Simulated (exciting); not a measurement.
MgF2, space group Pnnm, Mg K edge of atom 1, with 6 F at 2.02 Å (octahedral, site symmetry 2/m); the tensor is averaged over the atoms equivalent by symmetry. Method: exciting, all-electron LAPW+lo, LDA, exchange and screened direct term (singlet BSE), 3×3×5 shifted k points, 25 conduction bands, |G+q| up to 3 bohr⁻¹, full RPA screening with nempty = 50, Lorentzian half width 0.45 eV.

```xyz
6
Lattice="4.6440 0.0000 0.0000 0.0000 4.7350 0.0000 0.0000 0.0000 3.0923" Properties=species:S:1:pos:R:3 pbc="T T T"
Mg    0.0000    0.0000    0.0000
Mg    2.3220    2.3675    1.5462
F     3.3166    3.2189    0.0000
F     1.3274    1.5161    0.0000
F     0.9946    3.8835    1.5462
F     3.6494    0.8514    1.5462
```

Energy from the Kohn–Sham onset, core level to the lowest empty state found on the meshes used; scaled to the maximum of the polarisation mean:

```csv
E (eV),curve 1,curve 2,curve 3
-4.5,0.02,0.02,0.02
-4.0,0.03,0.03,0.02
-3.5,0.03,0.03,0.03
-3.0,0.04,0.04,0.03
-2.5,0.06,0.06,0.04
-2.0,0.08,0.08,0.06
-1.5,0.12,0.12,0.09
-1.0,0.22,0.23,0.15
-0.5,0.51,0.46,0.25
0.0,0.79,0.70,0.43
0.5,0.76,1.01,0.72
1.0,1.08,1.02,0.67
1.5,1.18,0.99,0.76
2.0,0.78,0.95,0.84
2.5,0.66,0.86,1.04
3.0,0.72,0.70,0.89
3.5,0.61,0.66,0.67
4.0,0.49,0.58,0.68
4.5,0.54,0.60,0.81
5.0,0.62,0.66,0.97
5.5,0.65,0.71,0.93
6.0,0.69,0.62,0.76
6.5,0.74,0.54,0.66
7.0,0.75,0.55,0.66
7.5,0.56,0.51,0.59
8.0,0.42,0.33,0.52
8.5,0.29,0.22,0.43
9.0,0.19,0.18,0.41
9.5,0.17,0.17,0.41
10.0,0.19,0.18,0.38
10.5,0.17,0.18,0.30
11.0,0.17,0.20,0.26
11.5,0.21,0.26,0.23
12.0,0.21,0.29,0.17
12.5,0.17,0.33,0.13
13.0,0.15,0.33,0.11
13.5,0.16,0.30,0.12
14.0,0.17,0.26,0.15
14.5,0.20,0.21,0.16
15.0,0.16,0.15,0.14
15.5,0.15,0.13,0.10
16.0,0.17,0.13,0.09
16.5,0.16,0.13,0.10
17.0,0.12,0.13,0.10
17.5,0.11,0.12,0.12
18.0,0.11,0.14,0.14
18.5,0.16,0.18,0.16
19.0,0.19,0.21,0.17
```

Q: The curves are the diagonal elements of Im ε for ε ∥ a, ∥ b and ∥ c. Which is which?

Curve 1: ε ∥ a, maxima -0.1 eV (0.79), 1.3 eV (1.25) and 6.8 eV (0.79); 4 lower ones aren't listed. Curve 2: ε ∥ b, maxima 0.5 eV (1.01), 1.2 eV (1.07) and 2.0 eV (0.95); 3 lower ones aren't listed. Curve 3: ε ∥ c, maxima 0.6 eV (0.74), 2.7 eV (1.10) and 5.0 eV (0.97); 1 lower ones aren't listed. A K edge probes the empty p states along ε, which follow the bonds' lengths and directions.

Measured cost of this study's runs, whether or not they are used above (exciting, LDA, LAPW, MgF2, 6 atoms), all on 2 MPI ranks of Arm Neoverse V1, shared host:

| run | k-mesh | empty bands | runs | wall time |
| --- | --- | --- | --- | --- |
| SCF | 4×3×5 | – | 2 | 1.8 to 2.1 min each |
| core-level BSE | 3×3×5 | 25 | 1 | 22 min |

Each time is that of one step. Some steps read the files of earlier runs, which need not all be listed here.

[Banner, clock and machine lines of the logs are left out without a mark of their own.]

[Logs are printed without paths, hosts, clocks, repeated set-up lines and the standing remarks that a program may print on its own settings, such as how far it seeks lower states.]

[Hosts, paths, dates, database ids (printed as entryN), source tags and the programs' standing remarks are cut or masked in the printed files.]
